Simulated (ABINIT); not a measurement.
# SnS2 (P-3m1): one start, several treatments of the self-energy

Aim: compare treatments of exchange, screening and correlation for the gap of SnS2 (P-3m1).

Main program and level: ABINIT 10.8.3; PBE and many-body steps on it, plane waves.

### 1. The structure

The structure is trigonal, space group P-3m1 (No. 164). Conventional cell: a = 3.646 Å, b = 3.646 Å, c = 5.893 Å, α = 90.00°, β = 90.00°, γ = 120.00°. Sn has 6 S at 2.58 Å nearest. Nearest to S lie 3 Sn at 2.58 Å. Farther neighbours and most contacts between anions are not listed.

 The runs that relaxed it are not among those shown.

### 2. Empty states on the mesh, 3×3×2 mesh, 239 bands

This step: ABINIT 10.8.3; DFT, PBE, plane waves, norm-conserving pseudopotentials.

The sums over transitions need many empty states on a uniform mesh; this step solves for them.

run.abi reads:

```
acell 3*1.0 Angstrom
rprim 
  3.645599877581 0.000000028408 0.000000000000
  -1.822799963392 3.157182091815 0.000000000000
  0.000000000000 0.000000000000 5.893400000000
ntypat 2
znucl 50 16
natom 3
typat 1 2 2
xred 
  0.000000000000 0.000000000000 0.000000000000
  0.333333333333 0.666666666667 0.252321583226
  0.666666666667 0.333333333333 0.747678416774
pp_dirpath "pseudos"
pseudos "Sn.upf, S.upf"
ecut 38
ngkpt 3 3 2
nshiftk 1
shiftk 0 0 0
kptopt 1
chksymbreak 0
iscf -2
irdden 1
istwfk *1
nband 239
nbdbuf 20
tolwfr 1e-09
nstep 60
prtvol 0
indata_prefix "in"
outdata_prefix "out"
tmpdata_prefix "tmp"
```

Launch:

```
$ OMP_NUM_THREADS=1 mpirun -n 4 abinit run.abi > log
```

Numbers of over 12 decimals in the logs are rounded to 6 here.

Log:

```text
.Version 10.8.3 of ABINIT. v10.8.2 released Aug 2026.

 Symmetries : space group P-3 m 1 (#164); Bravais hP (primitive hexag.)
[... echo of the input left out ...]
== DATASET  1 ==================================================================
-   mpi_nproc: 4, omp_nthreads: 1 (-1 if OMP is not activated)

--- !DatasetInfo
iteration_state: {dtset: 1, }
dimensions: {natom: 3, nkpt: 6, mband: 239, nsppol: 1, nspinor: 1, nspden: 1, mpw: 5179, }
cutoff_energies: {ecut:  38.0, pawecutdg:  -1.0, }
[...]
4.23822    4.24828    4.24828    4.26634    4.27920    4.29086    4.31114    4.31114
   4.31978    4.31978    4.33575    4.33656    4.34093    4.34093    4.35577    4.35578
   4.35772    4.37641    4.39124    4.39153    4.39574    4.39616    4.43335
 prteigrs : prtvol=0 or 1, do not print more k-points.

== END DATASET(S) ==============================================================
================================================================================

 -outvars: echo values of variables after computation  --------
            nband         239
             nkpt           6
          spgroup         164
 [... the other variables as echoed above ...]

 Calculation completed.
```

It took 2.8 min on 4 MPI ranks of Intel Xeon Platinum 8259CL at 2.50GHz (Skylake/Cascade Lake), shared host; peak memory 0.46 GiB.

This step gave:

```
gap                                                           : 1.875 eV
k of the valence top                                          : 0, 0, 0
k of the conduction bottom                                    : 0.3333, 0, 0.5
least direct gap                                              : 1.924 eV
k points computed                                             : 6
lowest point of the top converged band, above the valence top : 109.1827 eV
```

On this mesh the gap is 1.875 eV.

The density comes from a self-consistent run that is not shown.

### 3. Screening, 3×3×2 mesh, 219 bands, screening to 190.5 eV

The RPA dielectric matrix is built and inverted for each q.

This step: RPA screening on PBE, plane waves, norm-conserving pseudopotentials.

run.abi: that of step 2 with these lines changed.

```diff
@@ -21,10 +21,11 @@
 chksymbreak 0
-iscf -2
-irdden 1
 istwfk *1
-nband 239
-nbdbuf 20
-tolwfr 1e-09
-nstep 60
-prtvol 0
+occopt 1
+irdwfk 1
+optdriver 3
+nband 219
+ecuteps 7
+inclvkb 2
+awtr 1
+symchi 1
 indata_prefix "in"
```

Log:

```text
.Version 10.8.3 of ABINIT. v10.8.2 released Aug 2026.

 Symmetries : space group P-3 m 1 (#164); Bravais hP (primitive hexag.)
[... echo of the input left out ...]
== DATASET  1 ==================================================================
-   mpi_nproc: 4, omp_nthreads: 1 (-1 if OMP is not activated)

--- !DatasetInfo
iteration_state: {dtset: 1, }
dimensions: {natom: 3, nkpt: 6, mband: 219, nsppol: 1, nspinor: 1, nspden: 1, mpw: 5179, }
cutoff_energies: {ecut:  38.0, pawecutdg:  -1.0, }
electrons: {nelect:   3.40000000E+01, charge:   0.00000000E+00, occopt:   1.00000000E+00, tsmear:   1.00000000E-02, }

 SCREENING: Calculation of the susceptibility and dielectric matrices

 Based on a program developped by R.W. Godby, V. Olevano, G. Onida, and L. Reining.
 Incorporated in ABINIT by V. Olevano, G.-M. Rignanese, and M. Torrent.
.Using double precision arithmetic ; gwpc =  8

[... cell and pseudopotentials left out ...]
--------------------------------------------------------------------------------

 ==== K-mesh for the wavefunctions ====
 Number of points in the irreducible wedge :     6
[... list of points left out ...]
 Together with 12 symmetry operations and time-reversal symmetry
 yields    18 points in the full Brillouin Zone.

 ==== Q-mesh for the screening function ====
 Number of points in the irreducible wedge :     6
[... list of points left out ...]
 Together with 12 symmetry operations and time-reversal symmetry
 yields    18 points in the full Brillouin Zone.

 setmesh: FFT mesh size selected  =    24x   24x   45
          total number of points  =        25920

 vcoul_init : cutoff-mode = AUXILIARY_FUNCTION
 q-points for optical limit:   1
     1)      0.000010    0.000020    0.000030

- screening: taking advantage of time-reversal symmetry
- Maximum band index for partially occupied states nbvw = 17
- Remaining bands to be divided among processors   nbcw = 202
- Number of bands treated by each node ~50

 Number of electrons calculated from density =   34.0000; Expected =   34.0000
 average of density, n =  0.074276
 r_s =    1.4758
 omega_plasma =   26.2893 [eV]

 calculating chi0 at frequencies [eV] :
  1    0.000000E+00    0.000000E+00
  2    0.000000E+00    2.628933E+01

--------------------------------------------------------------------------------
  q-point number  1        q = ( 0.000000, 0.000000, 0.000000) [r.l.u.]
--------------------------------------------------------------------------------
[... chi0 elements left out ...]
 For q-point:  0.000010 0.000020 0.000030
  dielectric constant =  11.4009
  dielectric constant without local fields =  13.2739

  Average fulfillment of the sum rule on Im[epsilon] for q-point    1 :     77.83  [%]
[... wings left out ...]
  q-point number  2        q = ( 0.333333, 0.000000, 0.000000) [r.l.u.]
--------------------------------------------------------------------------------
[... chi0 elements left out ...]
  Average fulfillment of the sum rule on Im[epsilon] for q-point    2 :     81.22  [%]

 [... 4 further q-points ...]
```

Run time: 64 s. Hardware: 4 MPI ranks; peak memory 1.2 GiB.

Numbers from this step:

| Quantity | Value |
| --- | --- |
| ε∞ with local fields, on this mesh, along the program's q direction | 11.40 |
| the same without local fields | 13.27 |
| plasma frequency | 26.29 eV |
| plane waves in the screening matrix | 391 |

Local fields lower ε∞ by 14 %. On a Γ-centred mesh this coarse the value itself is usually too large, while a short band sum pulls it down.

### 4. G0W0, Godby-Needs plasmon pole

The self-energy is evaluated for the states that the input lists, and the levels follow from it, in one-shot runs by the linearised quasiparticle equation.

This step: G0W0 on PBE, plane waves, norm-conserving pseudopotentials.

run.abi: that of step 3 with these lines changed.

```diff
@@ -24,8 +24,17 @@
 irdwfk 1
-optdriver 3
+optdriver 4
 nband 219
+gwcalctyp 0
+ecutsigx 38
+symsigma 1
+nkptgw 2
+kptgw 
+  0.0000000000 0.0000000000 0.0000000000
+  0.3333333333 0.0000000000 0.5000000000
+bdgw 
+  15 19
+  16 19
 ecuteps 7
-inclvkb 2
-awtr 1
-symchi 1
+irdscr 1
+ppmodel 1
 indata_prefix "in"
```

Log:

```text
.Version 10.8.3 of ABINIT. v10.8.2 released Aug 2026.

 Symmetries : space group P-3 m 1 (#164); Bravais hP (primitive hexag.)
[... echo of the input left out ...]
== DATASET  1 ==================================================================
-   mpi_nproc: 4, omp_nthreads: 1 (-1 if OMP is not activated)

--- !DatasetInfo
iteration_state: {dtset: 1, }
dimensions: {natom: 3, nkpt: 6, mband: 219, nsppol: 1, nspinor: 1, nspden: 1, mpw: 5179, }
cutoff_energies: {ecut:  38.0, pawecutdg:  -1.0, }
electrons: {nelect:   3.40000000E+01, charge:   0.00000000E+00, occopt:   1.00000000E+00, tsmear:   1.00000000E-02, }

 SIGMA: Calculation of the GW corrections

 Based on a program developped by R.W. Godby, V. Olevano, G. Onida, and L. Reining.
 Incorporated in ABINIT by V. Olevano, G.-M. Rignanese, and M. Torrent.
.Using double precision arithmetic ; gwpc =  8

[... cell and pseudopotentials left out ...]
--------------------------------------------------------------------------------

 ==== K-mesh for the wavefunctions ====
 Number of points in the irreducible wedge :     6
[... list of points left out ...]
 Together with 12 symmetry operations and time-reversal symmetry
 yields    18 points in the full Brillouin Zone.

 ==== Q-mesh for screening function ====
 Number of points in the irreducible wedge :     6
[... list of points left out ...]
 Together with 12 symmetry operations and time-reversal symmetry
 yields    18 points in the full Brillouin Zone.

 vcoul_init : cutoff-mode = AUXILIARY_FUNCTION
 q-points for optical limit:   1
     1)      0.000010    0.000020    0.000030
 setmesh: FFT mesh size selected  =    36x   36x   64
          total number of points  =        82944

 Number of electrons calculated from density =   34.0000; Expected =   34.0000
 average of density, n =  0.074276
 r_s =    1.4758
 omega_plasma =   26.2893 [eV]

 === KS Band Gaps ===
  >>>> For spin  1
   Minimum direct gap =   1.9244 [eV], located at k-point      :   0.0000  0.0000  0.0000
   Fundamental gap    =   1.8749 [eV], Top of valence bands at :   0.0000  0.0000  0.0000
                                       Bottom of conduction at :   0.3333  0.0000  0.5000
 SIGMA fundamental parameters:
 PLASMON POLE MODEL  1
 number of plane-waves for SigmaX                 5179
 number of plane-waves for SigmaC and W            391
 number of plane-waves for wavefunctions          5179
 number of bands                                   219
 number of independent spin polarizations            1
 number of spinorial components                      1
 number of k-points in IBZ                           6
 number of q-points in IBZ                           6
 number of symmetry operations                      12
 number of k-points in BZ                           18
 number of q-points in BZ                           18
 number of frequencies for dSigma/dE                 9
 frequency step for dSigma/dE [eV]                0.25
 number of omega for Sigma on real axis              0
 max omega for Sigma on real axis  [eV]           0.00
 zcut for avoiding poles [eV]                     0.10

 EPSILON^-1 parameters (SCR file):
 dimension of the eps^-1 matrix on file            391
 dimension of the eps^-1 matrix used               391
 number of plane-waves for wavefunctions          5179
 number of bands                                   219
 number of q-points in IBZ                           6
 number of frequencies                               2
 number of real frequencies                          1
 number of imag frequencies                          1

 matrix elements of self-energy operator (all in [eV])

 Perturbative Calculation

--- !SelfEnergy_ee
iteration_state: {dtset: 1, }
kpoint     : [   0.000,    0.000,    0.000, ]
spin       : 1
KS_gap     :    1.924
QP_gap     :    2.836
Delta_QP_KS:    0.912
data: !SigmaeeData |
     Band     E0 <VxcDFT>   SigX SigC(E0)      Z dSigC/dE  Sig(E)    E-E0       E
       15   4.423 -13.638 -16.286   1.923   0.768  -0.302 -14.195  -0.557   3.866
       16   4.423 -13.638 -16.286   1.923   0.768  -0.302 -14.195  -0.557   3.866
       17   4.746 -13.501 -16.066   1.800   0.771  -0.298 -14.091  -0.590   4.156
       18   6.671 -13.073  -8.876  -3.792   0.795  -0.258 -12.751   0.322   6.993
       19   8.466 -10.905  -6.205  -4.369   0.806  -0.240 -10.638   0.267   8.733

--- !SelfEnergy_ee
iteration_state: {dtset: 1, }
kpoint     : [   0.333,    0.000,    0.500, ]
spin       : 1
KS_gap     :    2.377
QP_gap     :    3.261
Delta_QP_KS:    0.884
data: !SigmaeeData |
     Band     E0 <VxcDFT>   SigX SigC(E0)      Z dSigC/dE  Sig(E)    E-E0       E
       16   3.696 -12.715 -15.586   2.044   0.771  -0.297 -13.352  -0.637   3.059
       17   4.244 -13.339 -16.038   1.942   0.768  -0.302 -13.921  -0.581   3.662
       18   6.621 -12.867  -8.978  -3.508   0.793  -0.261 -12.565   0.302   6.923
       19   9.731 -11.008  -6.284  -4.420   0.801  -0.248 -10.764   0.244   9.975

== END DATASET(S) ==============================================================
================================================================================

 -outvars: echo values of variables after computation  --------
           etotal      0.0000000000E+00
            nband         219
             nkpt           6
          spgroup         164
 [... the other variables as echoed above ...]

 Calculation completed.
```

Run time: 41 s. Hardware: 4 MPI ranks; peak memory 1.2 GiB; 2.7 min of CPU time.

Numbers from this step:

```
G0W0 gap on the points computed              : 2.767 eV
starting gap on the mesh                     : 1.875 eV
k of the valence top                         : 0, 0, 0
k of the conduction bottom                   : 0.3333, 0, 0.5
Z at the valence top                         : 0.771
Z at the conduction bottom                   : 0.793
least direct G0W0 gap on the computed points : 2.837 eV
```

The gap on the mesh goes from 1.87 eV to 2.77 eV, a correction of +0.89 eV.

### 5. G0W0, Hybertsen-Louie plasmon pole

run.abi: that of step 4 with these lines changed.

```diff
@@ -38,3 +38,3 @@
 irdscr 1
-ppmodel 1
+ppmodel 2
 indata_prefix "in"
```

Log:

```text
.Version 10.8.3 of ABINIT. v10.8.2 released Aug 2026.

 Symmetries : space group P-3 m 1 (#164); Bravais hP (primitive hexag.)
[... echo of the input left out ...]
== DATASET  1 ==================================================================
-   mpi_nproc: 4, omp_nthreads: 1 (-1 if OMP is not activated)

--- !DatasetInfo
iteration_state: {dtset: 1, }
dimensions: {natom: 3, nkpt: 6, mband: 219, nsppol: 1, nspinor: 1, nspden: 1, mpw: 5179, }
cutoff_energies: {ecut:  38.0, pawecutdg:  -1.0, }
electrons: {nelect:   3.40000000E+01, charge:   0.00000000E+00, occopt:   1.00000000E+00, tsmear:   1.00000000E-02, }

 SIGMA: Calculation of the GW corrections

 Based on a program developped by R.W. Godby, V. Olevano, G. Onida, and L. Reining.
 Incorporated in ABINIT by V. Olevano, G.-M. Rignanese, and M. Torrent.
.Using double precision arithmetic ; gwpc =  8

[... cell and pseudopotentials left out ...]
--------------------------------------------------------------------------------

 ==== K-mesh for the wavefunctions ====
 Number of points in the irreducible wedge :     6
[... list of points left out ...]
 Together with 12 symmetry operations and time-reversal symmetry
 yields    18 points in the full Brillouin Zone.

 ==== Q-mesh for screening function ====
 Number of points in the irreducible wedge :     6
[... list of points left out ...]
 Together with 12 symmetry operations and time-reversal symmetry
 yields    18 points in the full Brillouin Zone.

 vcoul_init : cutoff-mode = AUXILIARY_FUNCTION
 q-points for optical limit:   1
     1)      0.000010    0.000020    0.000030
 setmesh: FFT mesh size selected  =    36x   36x   64
          total number of points  =        82944

 Number of electrons calculated from density =   34.0000; Expected =   34.0000
[...]
number of omega for Sigma on real axis              0
 max omega for Sigma on real axis  [eV]           0.00
 zcut for avoiding poles [eV]                     0.10

 EPSILON^-1 parameters (SCR file):
 dimension of the eps^-1 matrix on file            391
 dimension of the eps^-1 matrix used               391
 number of plane-waves for wavefunctions          5179
 number of bands                                   219
 number of q-points in IBZ                           6
 number of frequencies                               2
 number of real frequencies                          1
 number of imag frequencies                          1

 matrix elements of self-energy operator (all in [eV])

 Perturbative Calculation

--- !SelfEnergy_ee
iteration_state: {dtset: 1, }
kpoint     : [   0.000,    0.000,    0.000, ]
spin       : 1
KS_gap     :    1.924
QP_gap     :    2.832
Delta_QP_KS:    0.907
data: !SigmaeeData |
     Band     E0 <VxcDFT>   SigX SigC(E0)      Z dSigC/dE  Sig(E)    E-E0       E
       15   4.423 -13.638 -16.286   1.528   0.839  -0.192 -14.578  -0.940   3.483
       16   4.423 -13.638 -16.286   1.528   0.839  -0.192 -14.578  -0.940   3.483
       17   4.746 -13.501 -16.066   1.329   0.837  -0.194 -14.536  -1.035   3.711
[...]
--- !SelfEnergy_ee
iteration_state: {dtset: 1, }
kpoint     : [   0.333,    0.000,    0.500, ]
spin       : 1
KS_gap     :    2.377
QP_gap     :    3.178
Delta_QP_KS:    0.801
data: !SigmaeeData |
     Band     E0 <VxcDFT>   SigX SigC(E0)      Z dSigC/dE  Sig(E)    E-E0       E
[...]
18   6.621 -12.867  -8.978  -4.091   0.846  -0.182 -13.038  -0.171   6.450
       19   9.731 -11.008  -6.284  -4.769   0.851  -0.175 -11.046  -0.038   9.694

== END DATASET(S) ==============================================================
================================================================================

 -outvars: echo values of variables after computation  --------
           etotal      0.0000000000E+00
            nband         219
             nkpt           6
          spgroup         164
 [... the other variables as echoed above ...]

 Calculation completed.
```

Elapsed: 42 s, on 4 MPI ranks; peak memory 1.1 GiB; 2.8 min of CPU time.

Numbers from this step:

| Property | Result |
| --- | --- |
| G0W0 gap on the points computed | 2.739 eV |
| starting gap on the mesh | 1.875 eV |
| k of the valence top | 0, 0, 0 |
| k of the conduction bottom | 0.3333, 0, 0.5 |
| Z at the valence top | 0.837 |
| Z at the conduction bottom | 0.846 |
| least direct G0W0 gap on the computed points | 2.832 eV |

Against G0W0 in ABINIT (3×3×2 mesh, 219 bands, screening to 190.5 eV, Godby-Needs plasmon pole), the gap moves by −0.028 eV.

### 6. G0W0, von der Linden-Horsch plasmon pole

run.abi: that of step 5 with these lines changed.

```diff
@@ -38,3 +38,3 @@
 irdscr 1
-ppmodel 2
+ppmodel 3
 indata_prefix "in"
```

Log:

```text
.Version 10.8.3 of ABINIT. v10.8.2 released Aug 2026.

 Symmetries : space group P-3 m 1 (#164); Bravais hP (primitive hexag.)
[... echo of the input left out ...]
== DATASET  1 ==================================================================
-   mpi_nproc: 4, omp_nthreads: 1 (-1 if OMP is not activated)

--- !DatasetInfo
iteration_state: {dtset: 1, }
dimensions: {natom: 3, nkpt: 6, mband: 219, nsppol: 1, nspinor: 1, nspden: 1, mpw: 5179, }
cutoff_energies: {ecut:  38.0, pawecutdg:  -1.0, }
[...]
Band     E0 <VxcDFT>   SigX SigC(E0)      Z dSigC/dE  Sig(E)    E-E0       E
[...]
18   6.621 -12.867  -8.978  -3.998   0.842  -0.188 -12.959  -0.091   6.530
       19   9.731 -11.008  -6.284  -4.896   0.851  -0.175 -11.154  -0.145   9.586

== END DATASET(S) ==============================================================
================================================================================

 -outvars: echo values of variables after computation  --------
           etotal      0.0000000000E+00
            nband         219
             nkpt           6
          spgroup         164
 [... the other variables as echoed above ...]

 Calculation completed.
```

Run time: 21 s. Hardware: 4 MPI ranks; peak memory 1.1 GiB.

This step gave:

```yaml
g0w0_gap_on_the_points_computed: 2.858 eV
starting_gap_on_the_mesh: 1.875 eV
k_of_the_valence_top: 0, 0, 0
k_of_the_conduction_bottom: 0.3333, 0, 0.5
least_direct_g0w0_gap_on_the_computed_points: 2.916 eV
```

Against G0W0 in ABINIT (3×3×2 mesh, 219 bands, screening to 190.5 eV, Godby-Needs plasmon pole), the gap moves by +0.091 eV.

[end of part 1 of 2]

[Paths, hosts, dates, memory and timing lines, banners, echoed tables and standing remarks are left out of the program output.]

[Logs are printed without paths, hosts, clocks, repeated set-up lines and the standing remarks that a program may print on its own settings, such as how far it seeks lower states.]

[Runs of the session that timed out or met a known fault of the program may be left out.]

[Hosts, paths, dates, database ids (printed as entryN), source tags and the programs' standing remarks are cut or masked in the printed files.]

[G0W0 gaps are taken among the corrected bands and points alone; a level outside them can change the order at an edge.]

[Where the unnamed code stands beside ABINIT at settings called matched, ABINIT's density can come from a denser mesh and the files from another edition; pairs whose starting gaps differed by over 0.03 eV were left out, so agreement reads better than it is.]
